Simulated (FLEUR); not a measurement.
## MnAu: energy against a fixed spin moment

Aim: the energy of MnAu as a function of its total spin moment.

Calculated with FLEUR MaX-R8.1; PBE; all-electron FLAPW, Dirac cores, scalar-relativistic bands.

## (1) Set-up

The structure is cubic, space group Pm-3m (No. 221). The conventional cell has a = 3.208 Å, b = 3.208 Å, c = 3.208 Å, α = 90.00°, β = 90.00°, γ = 90.00°. Nearest to Mn lie 8 Au at 2.78 Å. Nearest to Au lie 8 Mn at 2.78 Å. Farther neighbours are not listed.

The cell comes from a database of computed structures and need not be the stable phase.

## (2) Unconstrained state

The free run tells which range of moments is worth scanning.

inpgen writes inp.xml from crystal.txt; cutoffs, mixing, functional, smearing and local orbitals are then set in the file. The k list default-1 (kpts.xml, not shown) is a Γ-centred 10×10×10 mesh; where the ranks do not divide the number of points, some are split in two of half the weight.

Contents of inp.xml:

```
<?xml version="1.0" encoding="UTF-8" standalone="no"?>
<fleurInput fleurInputVersion="0.39">
   <comment>
      MnAu
   </comment>
   <calculationSetup>
      <cutoffs Kmax="3.6" Gmax="10.8" GmaxXC="10.8" numbands="0"/>
      <scfLoop itmax="120" minDistance="0.00002" maxIterBroyd="15" imix="Anderson" alpha="0.05" precondParam="0.0" spinf="2.0" sdNocoIR="T"/>
      <coreElectrons ctail="T" frcor="F" kcrel="0" coretail_lmax="0"/>
      <xcFunctional name="pbe" relativisticCorrections="F"/>
      <magnetism jspins="2"/>
      <soc l_soc="F" theta="0.0" phi="0.0" spav="F"/>
      <expertModes spex="0" secvar="F"/>
      <geometryOptimization l_f="F" forcealpha="1.0" forcemix="BFGS" epsdisp="0.00001" epsforce="0.00001"/>
      <ldaU l_linMix="F" mixParam="0.05" spinf="1.0"/>
   </calculationSetup>
   <cell>
      <bzIntegration valenceElectrons="32.0" mode="hist" fermiSmearingEnergy="0.00183747">
         <kPointListSelection listName="default-1"/>
         <xi:include xmlns:xi="http://www.w3.org/2001/XInclude" href="kpts.xml"> </xi:include>
      </bzIntegration>
      <xi:include xmlns:xi="http://www.w3.org/2001/XInclude" href="sym.xml"> </xi:include>
      <bulkLattice scale="1.0">
         <bravaisMatrix>
            <row-1>    6.0617842262754751     0.0000000000000000     0.0000000000000000</row-1>
            <row-2>    0.0000000000000000     6.0617842262754751     0.0000000000000000</row-2>
            <row-3>    0.0000000000000000     0.0000000000000000     6.0617842262754751</row-3>
         </bravaisMatrix>
      </bulkLattice>
   </cell>
   <atomSpecies>
      <species name="Manganese 3.501" element="Mn" atomicNumber="25">
         <mtSphere radius="2.56" gridPoints="847" logIncrement="0.014"/>
         <atomicCutoffs lmax="10" lnonsphr="8"/>
         <electronConfig flipSpins="F">
            <coreConfig>(1s1/2) (2s1/2) (2p1/2) (2p3/2)</coreConfig>
            <valenceConfig>(3s1/2) (3p1/2) (3p3/2) (4s1/2) (3d3/2) (3d5/2)</valenceConfig>
            <stateOccupation state="(3d3/2)" spinUp="1.2505" spinDown="0.7495"/>
            <stateOccupation state="(3d5/2)" spinUp="3.0" spinDown="0.0"/>
         </electronConfig>
         <energyParameters s="4" p="4" d="3" f="4"/>
         <lo type="SCLO" l="0" n="3" eDeriv="0"/>
         <lo type="SCLO" l="1" n="3" eDeriv="0"/>
      </species>
      <species name="Gold (Au)" element="Au" atomicNumber="79">
         <mtSphere radius="2.56" gridPoints="847" logIncrement="0.016"/>
         <atomicCutoffs lmax="10" lnonsphr="8"/>
         <electronConfig flipSpins="F">
            <coreConfig>(1s1/2) (2s1/2) (2p1/2) (2p3/2) (3s1/2) (3p1/2) (3p3/2) (4s1/2) (3d3/2) (3d5/2) (4p1/2) (4p3/2) (5s1/2) (4d3/2) (4d5/2) (4f5/2) (4f7/2)</coreConfig>
            <valenceConfig>(5p1/2) (5p3/2) (6s1/2) (5d3/2) (5d5/2)</valenceConfig>
            <stateOccupation state="(6s1/2)" spinUp="0.500000" spinDown="0.500000"/>
         </electronConfig>
         <energyParameters s="6" p="6" d="5" f="5"/>
         <lo type="SCLO" l="1" n="5" eDeriv="0"/>
      </species>
   </atomSpecies>
   <atomGroups>
      <atomGroup species="Manganese 3.501">
         <relPos label="                   1">1.000/2.000 1.000/2.000 1.000/2.000</relPos>
         <force calculate="T" relaxXYZ="TTT"/>
      </atomGroup>
      <atomGroup species="Gold (Au)">
         <relPos label="                   2">.0000000000 .0000000000 .0000000000</relPos>
         <force calculate="T" relaxXYZ="TTT"/>
      </atomGroup>
   </atomGroups>
   <output dos="F" band="F" slice="F">
      <bandDOS minEnergy="-.5*Htr" maxEnergy="0.5*Htr" sigma="0.015" storeEVData="T"/>
      <plotting iplot="0" polar="F">
         <plot TwoD="T" vec1="  1.0  0.0  0.0" vec2="  0.0  1.0  0.0" vec3="  0.0  0.0  1.0" zero="  0.0  0.0  0.0" file="plot"/>
      </plotting>
      <moessbauerParams electricFieldGradient="F" isomerShift="F" coreHyperfine="F" valenceHyperfine="F"/>
   </output>
</fleurInput>
```

Contents of crystal.txt:

```
MnAu
&input film=F cartesian=F /
3.20775807000  0.00000000000  0.00000000000
0.00000000000  3.20775807000  0.00000000000
0.00000000000  0.00000000000  3.20775807000
1.8897261246
1.0 1.0 1.0

2
25 0.50000000000  0.50000000000  0.50000000000 : 3.501
79 0.00000000000  0.00000000000  0.00000000000

&kpt div1=10 div2=10 div3=10 gamma=T /
```

Launch:

```bash
OMP_NUM_THREADS=1 inpgen -f crystal.txt > inpgen.log  # inp.xml is then edited as shown
OMP_NUM_THREADS=1 mpirun -n 4 fleur_MPI > fleur.log
```

Log:

```text
Welcome to FLEUR        (www.flapw.de)
      MaX-Release 8.1          (www.max-centre.eu)

 ========== k-point set info ==========
 Selected k-point list: default-1
 k-point list type: mesh
 10 x 10 x 10
 Number of k points: 56

 ------------Calculation Setup---------------------------
 Number of MPI-tasks      :            4
 Number of PE/node        :            4
 Number of OMP-threads    :            1
 k-points in parallel     :            4
 pe's per k-point         :            1
 No of k-point loops      :           14
 Eigenvalue solver        :       lapack
 Number of basis functions:          195
 Approximate size of matrices (H+S) per k-point:         0.001 GB
 --------------------------------------------------------
 Iteration:     1   Distance:      24.03302413 me/bohr^3
 Iteration:     2   Distance:      15.67390728 me/bohr^3
 Iteration:     3   Distance:       9.17984368 me/bohr^3
 Iteration:     4   Distance:       7.62237570 me/bohr^3
 Iteration:     5   Distance:       6.39372387 me/bohr^3
 Iteration:     6   Distance:       6.75022569 me/bohr^3
 Iteration:     7   Distance:       2.57277766 me/bohr^3
 Iteration:     8   Distance:       1.74539906 me/bohr^3
 Iteration:     9   Distance:       1.06469932 me/bohr^3
 Iteration:    10   Distance:       0.16203445 me/bohr^3
 Iteration:    11   Distance:       0.06484235 me/bohr^3
 Iteration:    12   Distance:       0.03454671 me/bohr^3
 Iteration:    13   Distance:       0.00725732 me/bohr^3
 Iteration:    14   Distance:       0.01137202 me/bohr^3
 Iteration:    15   Distance:       0.00206325 me/bohr^3
 Iteration:    16   Distance:       0.00149287 me/bohr^3
 Iteration:    17   Distance:       0.00135478 me/bohr^3
 Iteration:    18   Distance:       0.00041059 me/bohr^3
 Iteration:    19   Distance:       0.00018016 me/bohr^3
 Iteration:    20   Distance:       0.00009229 me/bohr^3
 Iteration:    21   Distance:       0.00002840 me/bohr^3
 Iteration:    22   Distance:       0.00000637 me/bohr^3

 ********************************************************************
 Run finished successfully
 Stop message:
   all done
 ********************************************************************

--- out.xml (last complete iteration) ---
<iteration numberForCurrentRun="   22" overallNumber="   22">
         [... left out ...]
         <bandgap value="0.0066876504" units="eV"/>
         <sumValenceSingleParticleEnergies value="-20.7030684143" units="Htr"/>
         <FermiEnergy value="0.3462544882" units="Htr"/>
         <valenceDensity>
            <mtCharges spin="1">
               <mtCharge atomType="1" total="9.0071012" s="1.2113514" p="3.2092602" d="4.5609246" f="0.0186316"/>
               <mtCharge atomType="2" total="7.8951828" s="0.3034039" p="3.1787673" d="4.3921790" f="0.0160857"/>
            </mtCharges>
            <mtCharges spin="2">
               <mtCharge atomType="1" total="4.9796932" s="1.1767995" p="3.1890160" d="0.5898259" f="0.0175232"/>
               <mtCharge atomType="2" total="7.7975464" s="0.3512888" p="3.2038019" d="4.2347354" f="0.0060016"/>
            </mtCharges>
            <spinDependentCharge spin="1" total="18.0851328" interstitial="1.1828488" mtSpheres="16.9022840"/>
            <spinDependentCharge spin="2" total="13.9148672" interstitial="1.1376275" mtSpheres="12.7772396"/>
            <totalCharge value="32.0000000000"/>
         </valenceDensity>
         [... left out ...]
         <allElectronCharges>
            <spinDependentCharge spin="1" total="54.0851328" interstitial="1.1830707" mtSpheres="52.9020621"/>
            <spinDependentCharge spin="2" total="49.9148672" interstitial="1.1378516" mtSpheres="48.7770156"/>
            <totalCharge value="103.9999999917"/>
         </allElectronCharges>
         <magneticMomentsInMTSpheres units="muBohr">
            <globalMagMoment atomType="1" vec="0.00000   0.00000   4.02741"/>
            <localMagMoment atomType="1" vec="0.00000   0.00000   4.02741"/>
            <globalMagMoment atomType="2" vec="0.00000   0.00000   0.09764"/>
            <localMagMoment atomType="2" vec="0.00000   0.00000   0.09764"/>
         </magneticMomentsInMTSpheres>
         <moessbauerParams unitsHFF="kG" unitsIS="e/bohr^3" unitsEFG="Htr/bohr^2">
         </moessbauerParams>
         <totalEnergy value="   -20206.5799537824" units="Htr">
            <sumOfEigenvalues value="   -12387.2659540993">
               <coreElectrons value="-12366.5628856850"/>
               <valenceElectrons value="-20.7030684143"/>
            </sumOfEigenvalues>
            <densityCoulombPotentialIntegral value="-34902.8195279371"/>
            <densityEffectivePotentialIntegral value="-35449.1233196214"/>
            <chargeDenXCDenIntegral value="-417.8794315319"/>
            <FockExchangeEnergyValence value="0.0000000000"/>
            <FockExchangeEnergyCore value="0.0000000000"/>
            <atomTypeDependentContributions atomType="1">
               <electronNucleiInteractionDifferentMTs value="1381.5491054254"/>
               <MadelungTerm value="-9.2251413005"/>
            </atomTypeDependentContributions>
            <atomTypeDependentContributions atomType="2">
               <electronNucleiInteractionDifferentMTs value="23974.7706570020"/>
               <MadelungTerm value="-33.6032200762"/>
            </atomTypeDependentContributions>
            <tkbTimesEntropy value="0.0003954351"/>
            <freeEnergy value="-20206.5803492175"/>
            <extrapolationTo0K value="-20206.5801514999"/>
         </totalEnergy>
         <densityConvergence units="me/bohr^3">
            <chargeDensity spin="1" distance="0.0000031869"/>
            <chargeDensity spin="2" distance="0.0000044066"/>
            <overallChargeDensity distance="0.0000063680"/>
            <spinDensity distance="0.0000043125"/>
         </densityConvergence>
      </iteration>
```

It took 19 s on 4 MPI ranks of Intel Xeon Platinum 8375C at 2.90GHz (Ice Lake), shared host; peak memory 0.27 GiB; 75 s of CPU time.

This step gave:

| Property | Result |
| --- | --- |
| free energy | -549849.0626 eV |
| program's band gap on this mesh (in a metal only a level spacing) | 0.006688 eV |
| magnetization | 4.170 μB |
| final state | ferromagnetic |
| largest moment | 4.027 μB |

After 22 cycles the largest moment stands at 4.03 μB.

## (3) No spin polarisation

Changes to inp.xml since step 2:

```diff
@@ -10,3 +10,3 @@
       <xcFunctional name="pbe" relativisticCorrections="F"/>
-      <magnetism jspins="2"/>
+      <magnetism jspins="1"/>
       <soc l_soc="F" theta="0.0" phi="0.0" spav="F"/>
@@ -31,3 +31,3 @@
    <atomSpecies>
-      <species name="Manganese 3.501" element="Mn" atomicNumber="25">
+      <species name="Manganese (Mn)" element="Mn" atomicNumber="25">
          <mtSphere radius="2.56" gridPoints="847" logIncrement="0.014"/>
@@ -37,4 +37,4 @@
             <valenceConfig>(3s1/2) (3p1/2) (3p3/2) (4s1/2) (3d3/2) (3d5/2)</valenceConfig>
-            <stateOccupation state="(3d3/2)" spinUp="1.2505" spinDown="0.7495"/>
-            <stateOccupation state="(3d5/2)" spinUp="3.0" spinDown="0.0"/>
+            <stateOccupation state="(3d3/2)" spinUp="1.000000" spinDown="1.000000"/>
+            <stateOccupation state="(3d5/2)" spinUp="1.500000" spinDown="1.500000"/>
          </electronConfig>
@@ -57,3 +57,3 @@
    <atomGroups>
-      <atomGroup species="Manganese 3.501">
+      <atomGroup species="Manganese (Mn)">
          <relPos label="                   1">1.000/2.000 1.000/2.000 1.000/2.000</relPos>
```

Changes to crystal.txt since step 2:

```diff
@@ -9,3 +9,3 @@
 2
-25 0.50000000000  0.50000000000  0.50000000000 : 3.501
+25 0.50000000000  0.50000000000  0.50000000000
 79 0.00000000000  0.00000000000  0.00000000000
```

Log:

```text
[banner, memory and clock lines left out]
Welcome to FLEUR        (www.flapw.de)
      MaX-Release 8.1          (www.max-centre.eu)

 ========== k-point set info ==========
 Selected k-point list: default-1
 k-point list type: mesh
 10 x 10 x 10
 Number of k points: 56

 [... set-up left out ...]
 Iteration:     1   Distance:      42.96149049 me/bohr^3
 Iteration:     2   Distance:      14.95972212 me/bohr^3
 Iteration:     3   Distance:      12.31820973 me/bohr^3
 Iteration:     4   Distance:       7.95328390 me/bohr^3
 Iteration:     5   Distance:       4.68232511 me/bohr^3
 Iteration:     6   Distance:       6.21845187 me/bohr^3
 Iteration:     7   Distance:       2.77665850 me/bohr^3
 Iteration:     8   Distance:       3.26736970 me/bohr^3
[... lines left out ...]
 Iteration:    14   Distance:       0.00145619 me/bohr^3
 Iteration:    15   Distance:       0.00174181 me/bohr^3
 Iteration:    16   Distance:       0.00095857 me/bohr^3
 Iteration:    17   Distance:       0.00018572 me/bohr^3
 Iteration:    18   Distance:       0.00006768 me/bohr^3
 Iteration:    19   Distance:       0.00001265 me/bohr^3

 ********************************************************************
 Run finished successfully
 Stop message:
   all done
 ********************************************************************

--- out.xml (last complete iteration) ---
<iteration numberForCurrentRun="   19" overallNumber="   19">
         [... left out ...]
         <bandgap value="0.0000354489" units="eV"/>
         <sumValenceSingleParticleEnergies value="-20.8768651911" units="Htr"/>
         <FermiEnergy value="0.3135740201" units="Htr"/>
         [... left out ...]
         <totalEnergy value="   -20206.5215575056" units="Htr">
            <sumOfEigenvalues value="   -12388.6112212327">
               <coreElectrons value="-12367.7343560416"/>
               <valenceElectrons value="-20.8768651911"/>
            </sumOfEigenvalues>
         [... left out ...]
            <freeEnergy value="-20206.5228375954"/>
            <extrapolationTo0K value="-20206.5221975505"/>
         </totalEnergy>
         <densityConvergence units="me/bohr^3">
            <chargeDensity spin="1" distance="0.0000126545"/>
         </densityConvergence>
      </iteration>
```

Run time: 11 s. Hardware: 4 MPI ranks; peak memory 0.24 GiB; 43 s of CPU time.

Read from the output:

* free energy: -549847.4976 eV
* program's band gap on this mesh (in a metal only a level spacing): 3.54e-5 eV
* final state: non-magnetic (no spin polarisation)

Its energy lies +1565.0 meV a cell from the free run's.

## (4) Moment fixed at 4.222 μB

Two Fermi energies hold the total moment; the run starts from the free run's density.

Changes to inp.xml since step 3:

```diff
@@ -10,3 +10,3 @@
       <xcFunctional name="pbe" relativisticCorrections="F"/>
-      <magnetism jspins="1"/>
+      <magnetism jspins="2" fixed_moment="4.222"/>
       <soc l_soc="F" theta="0.0" phi="0.0" spav="F"/>
@@ -31,3 +31,3 @@
    <atomSpecies>
-      <species name="Manganese (Mn)" element="Mn" atomicNumber="25">
+      <species name="Manganese 3.501" element="Mn" atomicNumber="25">
          <mtSphere radius="2.56" gridPoints="847" logIncrement="0.014"/>
@@ -37,4 +37,4 @@
             <valenceConfig>(3s1/2) (3p1/2) (3p3/2) (4s1/2) (3d3/2) (3d5/2)</valenceConfig>
-            <stateOccupation state="(3d3/2)" spinUp="1.000000" spinDown="1.000000"/>
-            <stateOccupation state="(3d5/2)" spinUp="1.500000" spinDown="1.500000"/>
+            <stateOccupation state="(3d3/2)" spinUp="1.2505" spinDown="0.7495"/>
+            <stateOccupation state="(3d5/2)" spinUp="3.0" spinDown="0.0"/>
          </electronConfig>
@@ -57,3 +57,3 @@
    <atomGroups>
-      <atomGroup species="Manganese (Mn)">
+      <atomGroup species="Manganese 3.501">
          <relPos label="                   1">1.000/2.000 1.000/2.000 1.000/2.000</relPos>
```

Launch:

```bash
OMP_NUM_THREADS=1 mpirun -n 4 fleur_MPI > fleur.log
```

Log:

```text
[banner, memory and clock lines left out]
Welcome to FLEUR        (www.flapw.de)
      MaX-Release 8.1          (www.max-centre.eu)

 ========== k-point set info ==========
 Selected k-point list: default-1
 k-point list type: mesh
 10 x 10 x 10
 Number of k points: 56

 [... set-up left out ...]
 Iteration:     1   Distance:       0.46316151 me/bohr^3
 Iteration:     2   Distance:       0.44211284 me/bohr^3
 Iteration:     3   Distance:       0.12646898 me/bohr^3
 Iteration:     4   Distance:       0.02758308 me/bohr^3
 Iteration:     5   Distance:       0.01741758 me/bohr^3
 Iteration:     6   Distance:       0.00816327 me/bohr^3
 Iteration:     7   Distance:       0.00333551 me/bohr^3
 Iteration:     8   Distance:       0.00062229 me/bohr^3
 Iteration:     9   Distance:       0.00071433 me/bohr^3
 Iteration:    10   Distance:       0.00012965 me/bohr^3
 Iteration:    11   Distance:       0.00000898 me/bohr^3

 ********************************************************************
 Run finished successfully
 Stop message:
   all done
 ********************************************************************

--- out.xml (last complete iteration) ---
<iteration numberForCurrentRun="   11" overallNumber="   33">
         [... left out ...]
         <bandgap value="0.1355348543" units="eV"/>
         <sumValenceSingleParticleEnergies value="-10.1706624886" units="Htr"/>
         <bandgap value="0.0063801741" units="eV"/>
         <sumValenceSingleParticleEnergies value="-20.7036557494" units="Htr"/>
         <FermiEnergy value="0.3455478560" units="Htr"/>
         <FixedTotalMoment fermiEnergyUp="0.3494564085" fermiEnergyDown="0.3455478560" units="Htr"/>
         [... left out ...]
         <magneticMomentsInMTSpheres units="muBohr">
            <globalMagMoment atomType="1" vec="0.00000   0.00000   4.05625"/>
            <globalMagMoment atomType="2" vec="0.00000   0.00000   0.11003"/>
         </magneticMomentsInMTSpheres>
         [... left out ...]
         <totalEnergy value="   -20206.5799909614" units="Htr">
            <sumOfEigenvalues value="   -12387.2525075816">
               <coreElectrons value="-12366.5488518322"/>
               <valenceElectrons value="-20.7036557494"/>
            </sumOfEigenvalues>
         [... left out ...]
            <freeEnergy value="-20206.5803087744"/>
            <extrapolationTo0K value="-20206.5801498679"/>
         </totalEnergy>
         <densityConvergence units="me/bohr^3">
            <chargeDensity spin="1" distance="0.0000047739"/>
            <chargeDensity spin="2" distance="0.0000070903"/>
            <overallChargeDensity distance="0.0000080916"/>
            <spinDensity distance="0.0000089806"/>
         </densityConvergence>
      </iteration>
```

Wall time 9.9 s (4 MPI ranks); peak memory 0.24 GiB; 39 s of CPU time.

This step gave:

```
magnetization : 4.222 μB
```

Its energy lies +1.1 meV a cell from the free run's.

## (5) Moment fixed at 3.519 μB

Changes to inp.xml since step 4:

```diff
@@ -10,3 +10,3 @@
       <xcFunctional name="pbe" relativisticCorrections="F"/>
-      <magnetism jspins="2" fixed_moment="4.222"/>
+      <magnetism jspins="2" fixed_moment="3.519"/>
       <soc l_soc="F" theta="0.0" phi="0.0" spav="F"/>
```

Log:

```text
[banner, memory and clock lines left out]
Welcome to FLEUR        (www.flapw.de)
      MaX-Release 8.1          (www.max-centre.eu)

 ========== k-point set info ==========
 Selected k-point list: default-1
 k-point list type: mesh
 10 x 10 x 10
 Number of k points: 56

 [... set-up left out ...]
 Iteration:     1   Distance:       6.59805513 me/bohr^3
 Iteration:     2   Distance:       6.32393211 me/bohr^3
 Iteration:     3   Distance:       2.18535701 me/bohr^3
 Iteration:     4   Distance:       0.45287050 me/bohr^3
 Iteration:     5   Distance:       0.42234542 me/bohr^3
[...]
<sumOfEigenvalues value="   -12387.4780495516">
               <coreElectrons value="-12366.7765944821"/>
               <valenceElectrons value="-20.7014550695"/>
            </sumOfEigenvalues>
         [... left out ...]
            <freeEnergy value="-20206.5749204320"/>
            <extrapolationTo0K value="-20206.5746586556"/>
         </totalEnergy>
         <densityConvergence units="me/bohr^3">
            <chargeDensity spin="1" distance="0.0000082507"/>
            <chargeDensity spin="2" distance="0.0000112865"/>
            <overallChargeDensity distance="0.0000173568"/>
            <spinDensity distance="0.0000094690"/>
         </densityConvergence>
      </iteration>
```

It took 16 s on 4 MPI ranks; peak memory 0.26 GiB.

Read from the output:

```
magnetization : 3.519 μB
```

Its energy lies +147.7 meV a cell from the free run's.

(Continued in part 2 of 2.)

[Logs and program files are shortened in this print: banners, set-up blocks, solver, clock and traceback lines can be left out without a mark of their own.]

[Logs are printed without paths, hosts, clocks, repeated set-up lines and the standing remarks that a program may print on its own settings, such as how far it seeks lower states.]

[Hosts, paths, dates, database ids (printed as entryN), source tags and the programs' standing remarks are cut or masked in the printed files.]

[Where a cell is said to come from a database of computed structures, the database is the Materials Project.]
